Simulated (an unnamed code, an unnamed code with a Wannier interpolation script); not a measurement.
# From a coarse GW mesh to bands everywhere: CsHgF3 (Pm-3m), part 2 of 2

G0W0 gives levels on a mesh alone; what do the bands of CsHgF3 (Pm-3m) look like between the points?

unnamed code; LDA, Wannier functions and G0W0, plane waves, PAW. Known limits of the many-body steps: not at the basis limit; d shell near the gap, gap tends to lie low; no spin-orbit coupling; coarse k mesh.

So far. Step 3 (Wannier functions (Cs:5p F:2p Hg:6s Hg:5d) on 8×8×8): Near the gap the model misses directly solved bands by 0.4 meV r.m.s. and by 3 meV at most in the window tested. This tests the starting bands, not the corrections carried with them. Step 4 (G0W0 at every point of the mesh: 4×4×4 mesh, 359 empty …): The gap on the mesh goes from 0.44 eV to 2.36 eV, a correction of +1.91 eV.

## 5. Interpolating the corrections

A script adds the corrections, carried to the Wannier functions and back, to the LDA levels, along the path and on a 13×13×13 mesh.

* G0W0 gap over the zone: 2.356 eV
* valence top at: M
* conduction bottom at: Γ
* starting gap over the zone: 0.4420 eV
* least direct G0W0 gap: 4.749 eV
* G0W0 gap on the mesh: 2.356 eV
* valence width, start: 6.586 eV
* valence width, G0W0: 7.466 eV
* gap by a rigid shift: 2.356 eV

Levels solved directly plus the interpolated quasiparticle correction. Limits: finite bands, cutoff and mesh; d shell near the gap, gap tends to lie low; no spin-orbit coupling. The quasiparticle bands at the labelled points (eV, zero at the valence-band top of each set):

```tsv
point	band 22	band 23	band 24	band 25	band 26
Γ	-2.71	-2.39	-2.39	-2.39	2.36
halfway	-2.66	-2.36	-2.35	-2.35	3.59
X	-2.68	-2.22	-2.22	-2.05	5.14
halfway	-2.54	-2.30	-2.29	-0.81	5.53
M	-2.37	-2.37	-2.34	0.00	6.19
halfway	-2.54	-2.53	-2.40	-1.34	4.36
Γ	-2.71	-2.39	-2.39	-2.39	2.36
halfway	-2.37	-2.37	-1.37	-1.37	4.93
R	-2.04	-2.04	0.00	0.00	7.50
halfway	-2.37	-2.18	-1.41	-0.63	5.89
X	-2.68	-2.22	-2.22	-2.05	5.14
jump to R	-2.04	-2.04	0.00	0.00	7.50
halfway	-2.19	-2.19	-1.11	0.00	6.53
M	-2.37	-2.37	-2.34	0.00	6.19
```

The same for LDA:

```tsv
point	band 22	band 23	band 24	band 25	band 26
Γ	-2.43	-2.16	-2.16	-2.16	0.44
X	-2.47	-2.04	-1.91	-1.91	3.11
M	-2.07	-2.06	-2.06	0.00	4.10
Γ	-2.43	-2.16	-2.16	-2.16	0.44
R	-1.70	-1.70	0.00	0.00	5.39
X	-2.47	-2.04	-1.91	-1.91	3.11
R	-1.70	-1.70	0.00	0.00	5.39
M	-2.07	-2.06	-2.06	0.00	4.10
```

Wannier model on a dense mesh, Gaussian width 0.15 eV. Limits: finite bands, cutoff and mesh; d shell near the gap, gap tends to lie low; no spin-orbit coupling. The density of states by energy, zero at the valence-band top of each set; read off at these points; values in states/eV/cell:

```tsv
energy (eV)	G0W0	LDA
-8.000	0	0
-7.750	0.00630	0
-7.500	0.499	0
-7.250	4.17	0
-7.000	10.3	3.6e-5
-6.900	11.8	0.00134
-6.750	10.2	0.109
-6.500	4.28	3.04
-6.250	2.61	10.7
-6.000	2.39	13.0
-5.750	1.79	7.62
-5.500	3.78	2.37
-5.250	11.0	1.94
-5.100	16.3	2.37
-5.000	12.9	4.44
-4.750	2.84	10.4
-4.600	1.60	15.0
-4.500	0.963	12.9
-4.250	1.67	2.98
-4.000	1.08	1.19
-3.750	1.71	1.52
-3.500	1.38	0.601
-3.250	1.38	1.29
-3.000	3.40	1.37
-2.750	12.9	3.37
-2.500	19.5	11.2
-2.250	12.9	17.8
-2.200	10.1	17.9
-2.000	3.17	15.4
-1.750	0.951	4.65
-1.500	1.36	1.30
-1.250	1.25	1.41
-1.000	1.14	1.11
-0.750	1.14	1.22
-0.500	1.23	1.30
-0.250	1.26	1.29
0.000	0.660	0.666
0.250	0.0219	0.0234
0.500	0	0.0272
0.750	0	0.0678
1.000	0	0.127
1.250	0	0.118
1.500	0	0.188
1.750	0	0.248
2.000	0	0.213
2.250	0.00482	0.407
2.500	0.0485	0.385
2.750	0.0672	0.613
```

Corrections by starting level (eV, on the run's own energy scale, so only their differences matter):

```tsv
start	correction
-6.59	−1.72
-6.28	−1.73
-6.03	−1.82
-5.86	−1.77
-5.34	−0.78
-4.63	−1.36
-4.49	−1.33
-3.88	−0.77
-3.23	−1.04
-2.44	−1.11
-2.28	−1.13
-2.16	−1.08
-2.06	−1.15
-1.86	−1.17
0.00	−0.84
0.44	+1.08
4.43	+1.26
```

## 6. LDA+SOC bands, for comparison

The many-body steps leave out spin-orbit coupling, so its effect is taken from a two-component run, with twice the bands.

This step: DFT, LDA with spin-orbit coupling, plane waves, PAW.

input.yaml reads:

```yaml
crystal:
  lattice:
    - [4.57, 0.0, 0.0]
    - [0.0, 4.57, 0.0]
    - [0.0, 0.0, 4.57]
  atoms:
    - { symbol: Cs, position: [0.0, 0.0, 0.0] }
    - { symbol: Hg, position: [0.5, 0.5, 0.5] }
    - { symbol: F, position: [0.0, 0.5, 0.5] }
    - { symbol: F, position: [0.5, 0.0, 0.5] }
    - { symbol: F, position: [0.5, 0.5, 0.0] }
kpoints:
  mp_grid: { grid: [4, 4, 4] }
  band_path:
    path:
      - [[0.0, 0.0, 0.0], [0.0, 0.5, 0.0], [0.5, 0.5, 0.0], [0.0, 0.0, 0.0], [0.5, 0.5, 0.5], [0.0, 0.5, 0.0]]
      - [[0.5, 0.5, 0.5], [0.5, 0.5, 0.0]]
    npoints: 10
hamiltonian:
  xc: lda
scf:
  occupations: { method: fermi_dirac, width: 0.02 }
  n_extra_bands: 10
magnetization:
  noncollinear: true
  spin_orbit: true
output:
  eigenvalues: true
```

Run with:

```console
> dft run input.yaml --threads 4 --pin off --max-ram 18432MiB --backend cpu --events-out ev --progress --plain --runs-dir out
```

Numbers of over 12 decimals in the logs are rounded to 6 here.

The log of the run:

```text
[...]
non-collinear run that drives no moment, with spin-orbit: no starting moment large enough to seed its density (crystal.atoms[].spin), no starting occupations that ask for one, no magnetisation constraint and no magnetic field, so the semilocal B_xc is pinned to zero
Crystal: 5 atoms, lattice volume = 95.444 Å³
Basis set: ecut = 420 eV, 1863 PW (Γ)
Bands: 60, of which v1, the nominal top of the filled ones, is band 50 counted from 1 (49 counted from 0)
Symmetry: 48 space group operations + 48 with time reversal
[...]
k-points: 10 of 64
Projection manifold: j_resolved (fully-relativistic pseudo-atomic orbitals)
[...]
SCF iter   1: F=—  HF=-21462.036168 eV  |F-HF|=—  |Δ(HF+E_count)|=         —  Δρ=2.05e-1  dr2=3.43e1  dr2_m=0.00e0 (ungated)  ethr=3.10e-3  |M|=0.00e0 ∫|m|=0.00e0 μB  |m|>n=0.0e0 m-floor=0.0e0 τ_xc=0.0e0  β_m=0.30  ⟨swp⟩=8.7  Hψ=1514  notcnv=0
[...]
spin=Noncollinear: Resta preconditioning applied to the charge; magnetization (m_x, m_y, m_z) channels mix plain (no charge-response kernel on spin).
SCF iter   2: F=—  HF=-21454.287664 eV  |F-HF|=—  |Δ(HF+E_count)|=    7.75e0  Δρ=5.14e-2  dr2=3.11e0  dr2_m=0.00e0 (ungated)  ethr=3.10e-3  |M|=0.00e0 ∫|m|=0.00e0 μB  |m|>n=0.0e0 m-floor=0.0e0 τ_xc=0.0e0  β_m=0.34  ⟨swp⟩=3.6  Hψ=711  notcnv=0  defer=38
[...]
SCF iter   9: F=-21453.261606 eV  HF=-21453.261606 eV  |F-HF|=7.09e-10  |Δ(HF+E_count)|=   1.64e-7  Δρ=4.36e-6  dr2=1.95e-8  dr2_m=0.00e0 (ungated)  ethr=2.00e-10  |M|=0.00e0 ∫|m|=0.00e0 μB  |m|>n=0.0e0 m-floor=0.0e0 τ_xc=0.0e0  ⟨swp⟩=11.5  Hψ=1198  notcnv=0
SCF 1 converged in 9 iterations: F = -21453.261606 eV  dr2 = 1.95e-8
[...]
SCF converged after 9 iterations
Magnetization: |M| = 0.0000 μB,  M = (+0.0000, +0.0000, +0.0000) μB
Absolute magnetization: 0.0000 μB (∫|m|)
  site 0: m = (+0.0000, +0.0000, +0.0000) μB, |m| = 0.0000 μB  (R = 1.33 Å)
  site 1: m = (+0.0000, +0.0000, +0.0000) μB, |m| = 0.0000 μB  (R = 0.94 Å)
  site 2: m = (+0.0000, +0.0000, +0.0000) μB, |m| = 0.0000 μB  (R = 0.94 Å)
  site 3: m = (+0.0000, +0.0000, +0.0000) μB, |m| = 0.0000 μB  (R = 0.94 Å)
  site 4: m = (+0.0000, +0.0000, +0.0000) μB, |m| = 0.0000 μB  (R = 0.94 Å)
Free energy (F): -21453.261606 eV
[...]
Internal energy: -21453.261598 eV  (E = F + TS)
E sigma→0 (E₀):  -21453.261602 eV
Entropy (-TS):   -0.000008 eV (-0.002 meV/atom)
Fermi energy:    5.616733 eV
[...]
--- Band table (eV; the first three rows and the last of 10) ---
  k-point 0: bands = [... 46 lower, 3.2250, 3.2250, 3.2250, 3.2250, 5.7626, 5.7626, 11.7288, 11.7288, ... 6 higher]
  k-point 1: bands = [... 46 lower, 3.3234, 3.3234, 3.3383, 3.3383, 6.9598, 6.9598, 11.9841, 11.9841, ... 6 higher]
  k-point 2: bands = [... 46 lower, 3.5406, 3.5406, 3.6221, 3.6221, 8.4333, 8.4333, 11.3517, 11.3517, ... 6 higher]
  k-point 9: bands = [... 46 lower, 5.4262, 5.4262, 5.4262, 5.4262, 10.7099, 10.7099, 10.7232, 10.7232, ... 6 higher]
```

The job ended after 19 s (4 threads of Arm Neoverse V1, shared host; peak memory 0.8 GiB; 75 s of CPU time).

Numbers from this step:

- filled bands: 50
- gap: 0.3364 eV
- valence top at: R
- conduction bottom at: Γ
- least direct gap: 2.538 eV

The gap stands −0.11 eV against LDA.

The electronic bands at the labelled points (eV, zero at the top of the highest nominally filled band):

```tsv
point	band 47	band 48	band 49	band 50	band 51	band 52	band 53	band 54
Γ	-2.20	-2.20	-2.20	-2.20	0.34	0.34	6.30	6.30
halfway	-2.10	-2.10	-2.09	-2.09	1.53	1.53	6.56	6.56
X	-1.89	-1.89	-1.80	-1.80	3.01	3.01	5.93	5.93
halfway	-1.94	-1.94	-0.78	-0.78	3.38	3.38	6.54	6.54
M	-1.93	-1.93	-0.01	-0.01	3.99	3.99	7.42	7.42
halfway	-2.15	-2.15	-1.27	-1.27	2.25	2.25	6.77	6.77
Γ	-2.20	-2.20	-2.20	-2.20	0.34	0.34	6.30	6.30
halfway	-1.28	-1.28	-1.27	-1.27	2.78	2.78	7.09	7.09
R	0.00	0.00	0.00	0.00	5.28	5.28	5.30	5.30
halfway	-1.30	-1.30	-0.61	-0.61	3.70	3.70	6.50	6.50
X	-1.89	-1.89	-1.80	-1.80	3.01	3.01	5.93	5.93
jump to R	0.00	0.00	0.00	0.00	5.28	5.28	5.30	5.30
halfway	-1.03	-1.03	0.00	0.00	4.31	4.31	6.21	6.21
M	-1.93	-1.93	-0.01	-0.01	3.99	3.99	7.42	7.42
```

## 7. Outcome

```yaml
lda_gap: 0.44 eV
g0w0_gap_over_the_zone: 2.36 eV, indirect
least_direct_g0w0_gap_in_the_model: 4.75 eV
with_the_spin_orbit_change: 2.25 eV
gw_settings: 4×4×4 mesh, 359 empty bands, screening to 140 eV
known_limits: not at the basis limit; d shell near the gap, gap tends to lie low; no spin-orbit coupling; coarse k mesh
```

The Wannier model follows the LDA bands to under 1 meV r.m.s. near the gap. The G0W0 gap over the zone is 2.36 eV, indirect, from M to Γ; on the mesh alone it is 2.36 eV, nearly the same. The valence width in the model goes from 6.59 eV to 7.47 eV. LDA+SOC gives a gap of 0.34 eV on the same path, a spin-orbit change of −0.11 eV that would bring the G0W0 gap to 2.25 eV. Bands and cutoff are finite, so the gap is not at the basis limit. The miss can reach some tenths of an eV and take either sign; the mesh is an error of its own. Above the frozen window of the model the interpolated levels need not meet the computed ones, even at points of the mesh. The 4×4×4 mesh is coarse for this cell (its supercell is 18 Å along the shortest edge). The RPA ε∞ on it, from the LDA start, is 3.33; such meshes misread the long-range screening, most where the gap is narrow. This is the ideal cubic cell; many perovskites, halides above all, are cubic only on average, and local tilts or off-centring can widen the gap. A d shell, filled or nearly so, lies near the gap. One-shot GW converges very slowly in bands there, not always from below, and on a semilocal start the gap tends to come out low; starts rich in exact exchange can overshoot instead.

[Paths, hosts, dates, memory and timing lines, banners, echoed tables and standing remarks are left out of the program output.]

[Logs are printed without paths, hosts, clocks, repeated set-up lines and the standing remarks that a program may print on its own settings, such as how far it seeks lower states.]

[Runs of the session that timed out or met a known fault of the program may be left out.]

[Hosts, paths, dates, database ids (printed as entryN), source tags and the programs' standing remarks are cut or masked in the printed files.]
